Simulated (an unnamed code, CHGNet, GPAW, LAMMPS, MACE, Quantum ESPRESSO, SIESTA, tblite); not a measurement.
# Forces in glassy 85GeO2-15Li2O (mol %) (78 atoms), program by program

Aim: forces, pressure and gap of glassy 85GeO2-15Li2O (mol %) (78 atoms) at one geometry, from other programs and methods, against plane-wave PBE.

Results are calculated, not measured.

## (1) The cell

The cell holds 78 atoms (22 Ge, 8 Li and 48 O), with edges of 10.28, 10.28 and 10.28 Å. Recipe: 78 atoms (22 Ge, 8 Li, 48 O) placed at random at 3.6 g/cm³, melted at 4000 K for 10 ps at fixed volume with the Morse and Coulomb pair potential with partial charges (Pedone, Malavasi, Menziani, Cormack and Segre, J. Phys. Chem. B 110, 11780 (2006)). Quenched from 4000 K to 300 K at 30 K/ps and fixed volume, held 10 ps at zero pressure. The density is 3.71 g/cm³.

## (2) The reference input

Quantum ESPRESSO 7.5: Kohn-Sham DFT, PBE, SSSP efficiency 1.3.0 pseudopotentials, plane waves. Its input, pw.in:

```
&control
  calculation = 'scf'
  pseudo_dir = './pseudo'
  outdir = './tmp'
  disk_io = 'none'
  tprnfor = .true.
  tstress = .true.
/
&system
  ibrav = 0
  nat = 78
  ntyp = 3
  ecutwfc = 60
  ecutrho = 480
  nosym = .true.
  occupations = 'smearing'
  smearing = 'fd'
  degauss = 0.003675
/
&electrons
  conv_thr = 3.9e-07
  electron_maxstep = 100
  mixing_beta = 0.4
  mixing_mode = 'plain'
  diagonalization = 'david'
/
ATOMIC_SPECIES
Ge 72.630 Ge.upf
Li 6.940 Li.upf
O 15.999 O.upf
CELL_PARAMETERS angstrom
10.27607 0.00000 0.00000
0.00000 10.27607 0.00000
0.00000 0.00000 10.27607
ATOMIC_POSITIONS crystal
Ge 0.90419 0.30044 0.92621
Ge 0.24603 0.97723 0.59579
Ge 0.60619 0.34719 0.06195
Ge 0.39242 0.59159 0.02742
[... 72 atom lines left out ...]
O 0.14225 0.60243 0.71921
O 0.20866 0.61244 0.45670
K_POINTS gamma
```

```console
$ OMP_NUM_THREADS=1 mpirun -np 4 pw.x -in pw.in > output.txt
```

It took 2.1 min on 4 MPI ranks of Arm Neoverse V2, shared host; peak memory 3.4 GiB.

It converged with an r.m.s. force component of 1.2 eV/Å and a pressure of 7.3 GPa.

Its highest filled and lowest empty levels lie 1.34 eV apart on its k-points.

## (3) What was run beside it

- CHGNet: machine-learned potential, published weights.
- GPAW 26.7.0: PAW with atomic orbitals (LCAO), plane waves or a real-space grid of spacing h.
- MACE: machine-learned potential, published weights.
- Quantum ESPRESSO 7.5: plane waves; labels (QE) give functional, pseudopotential set and cutoffs of waves/density.
- SIESTA 5.4.2: numerical atomic orbitals, whose automatically made sets are far from complete, with PseudoDojo norm-conserving potentials that we converted to its format (checked against plane waves on the same files for H, C, O, Si, Ge and Ca alone); labels give functional, basis size, energy shift and mesh cutoff.
- tblite 0.8.0: extended tight binding, driven from Python.

All use the same cell and atoms, and the electronic-structure runs the same k-mesh.

## (4) Side by side

Differences are against the reference: forces as r.m.s. over components, share as that over the reference's r.m.s. force, slope as the fitted ratio of a run's forces to the reference's.

```tsv
run	Δ force, r.m.s. (meV/Å)	share (%)	slope	Δ pressure (GPa)	Δ gap (eV)	cores	CPU time	memory (GiB)
reference	-	-	-	-	-	4	8.2 min	3.4
CHGNet 0.3.0 potential	194	16.6	0.886	0.591	-	1	-	-
GPAW PBE, LCAO dzp, h 0.15 Å	475	40.7	1.333	-	-0.209	2	-	-
GPAW PBE, LCAO dzp, h 0.18 Å	481	41.3	1.336	-	-0.212	1	-	-
GPAW PBE, LCAO dzp, h 0.18 Å, other mixer settings	482	41.3	1.337	-	-0.213	2	-	-
GPAW revPBE, LCAO dzp, h 0.18 Å	513	44.0	1.357	-	-0.164	1	-	-
MACE MP-0b2 small potential	124	10.7	0.941	-0.0704	-	1	-	-
MACE MPA-0 medium potential	112	9.56	0.938	0.265	-	1	-	-
QE PBE, gbrv-1.5, 40/200 Ry	12.5	1.07	1.008	0.566	0.0243	2	4 min	1.2
SIESTA PBE, DZ, shift 0.01 Ry, mesh 500 Ry (coarse)	414	35.5	1.220	5.82	-0.605	2	-	-
SIESTA PBE, DZP, shift 0.01 Ry, mesh 150 Ry (coarse)	405	34.8	1.264	7.58	-0.369	1	-	-
SIESTA PBE, DZP, shift 0.01 Ry, mesh 500 Ry	404	34.7	1.264	7.42	-0.368	2	-	-
SIESTA PBE, SZ, shift 0.01 Ry, mesh 500 Ry (coarse)	581	49.8	1.330	10.3	-	1	-	-
SIESTA PBE, SZ, shift 0.02 Ry, mesh 500 Ry (coarse)	409	35.1	1.212	2.13	-	1	-	-
tblite GFN1-xTB	635	54.4	0.514	-3.84	-	1	-	-
```

Rows marked coarse were listed beforehand as settings not expected to be converged; some can still land near the reference.

CPU time is summed over cores on shared hosts, so it is rough.

## (5) What came out

Forces lie from 1.1 % (QE PBE, gbrv-1.5, 40/200 Ry) to 54 % (tblite GFN1-xTB) of the reference's r.m.s. force of 1.2 eV/Å away from it. Other PBE runs on plane waves or a grid: QE PBE, gbrv-1.5, 40/200 Ry 1.1 % of the r.m.s. force; the reference has errors of its own, so differences under a few per cent don't tell which side is nearer the exact PBE result. The PBE runs in local orbitals, coarse settings apart, differ by 35 % (SIESTA PBE, DZP, shift 0.01 Ry, mesh 500 Ry) to 41 % (GPAW PBE, LCAO dzp, h 0.18 Å, other mixer settings); basis, grid and potentials can all enter. Tight binding differs by 54 % (tblite GFN1-xTB); it is another model, with fitted parameters of its own, and the xTB methods hold dispersion.

Machine-learned potentials differ by 9.6 % (MACE MPA-0 medium potential) to 17 % (CHGNet 0.3.0 potential); they were trained on other programs' data. Rows with another functional or a dispersion term differ by 44 % (GPAW revPBE, LCAO dzp, h 0.18 Å), which mixes the change of model with differences of basis and potentials. Runs with settings chosen to be coarse differ by 35 % (SIESTA PBE, DZP, shift 0.01 Ry, mesh 150 Ry) to 50 % (SIESTA PBE, SZ, shift 0.01 Ry, mesh 500 Ry), their programs' other errors included. GPAW PBE, LCAO dzp, h 0.18 Å, other mixer settings stiffens the forces by a factor of 1.34 while following their directions (correlation 0.984); the slopes of the 4 GPAW runs lie between 1.33 and 1.36. From GPAW PBE, LCAO dzp, h 0.18 Å to the finer GPAW PBE, LCAO dzp, h 0.15 Å the share goes from 41.3 to 40.7 %, so the grid isn't what parts these runs from the reference. From SIESTA PBE, DZP, shift 0.01 Ry, mesh 150 Ry to the finer SIESTA PBE, DZP, shift 0.01 Ry, mesh 500 Ry the share goes from 34.8 to 34.7 %, so the grid isn't what parts these runs from the reference. Pressures at PBE, coarse settings apart, lie +0.57 to +7.42 GPa from the reference's. Gaps at PBE, coarse settings apart, lie -0.37 to +0.02 eV from the reference's.

Caveats: Periodic xTB results under one method name differ between programs and library versions. The potentials hold different valence shells: 620 electrons in the reference, 384 in GPAW; this bears on differences. GPAW's setups keep the filled d shell of Ge in the core. The reference's pressure holds the uncorrected Pulay stress of its 60 Ry basis, so small pressure differences may be the reference's own error. Machine-learned potentials mimic data converged in k, so the reference's own k-point error enters their differences. The quench rate of 30 K/ps is many orders above laboratory rates, so the cell is likely richer in defects and strain than a real sample. The network of bonds at the start is that of the classical potential that made the cell, and needn't be the one that DFT or experiment would give. The reference's stress is far from hydrostatic: its diagonal is 7.0, 5.3, 9.8 GPa, compression counted positive. The electronic-structure runs sample only Γ, in a cell whose shortest periodic width is 10 Å. Spin–orbit coupling is left out. Where levels are smeared, the DFT runs use Fermi–Dirac occupations at 580 K (0.05 eV), and energies are free energies. The reference's cutoffs and mesh weren't converged further here.

[Logs are printed without paths, hosts, clocks, repeated set-up lines and the standing remarks that a program may print on its own settings, such as how far it seeks lower states.]

[Hosts, paths, dates, database ids (printed as entryN), source tags and the programs' standing remarks are cut or masked in the printed files.]

[Cells were taken only where this reference lay near another plane-wave run.]
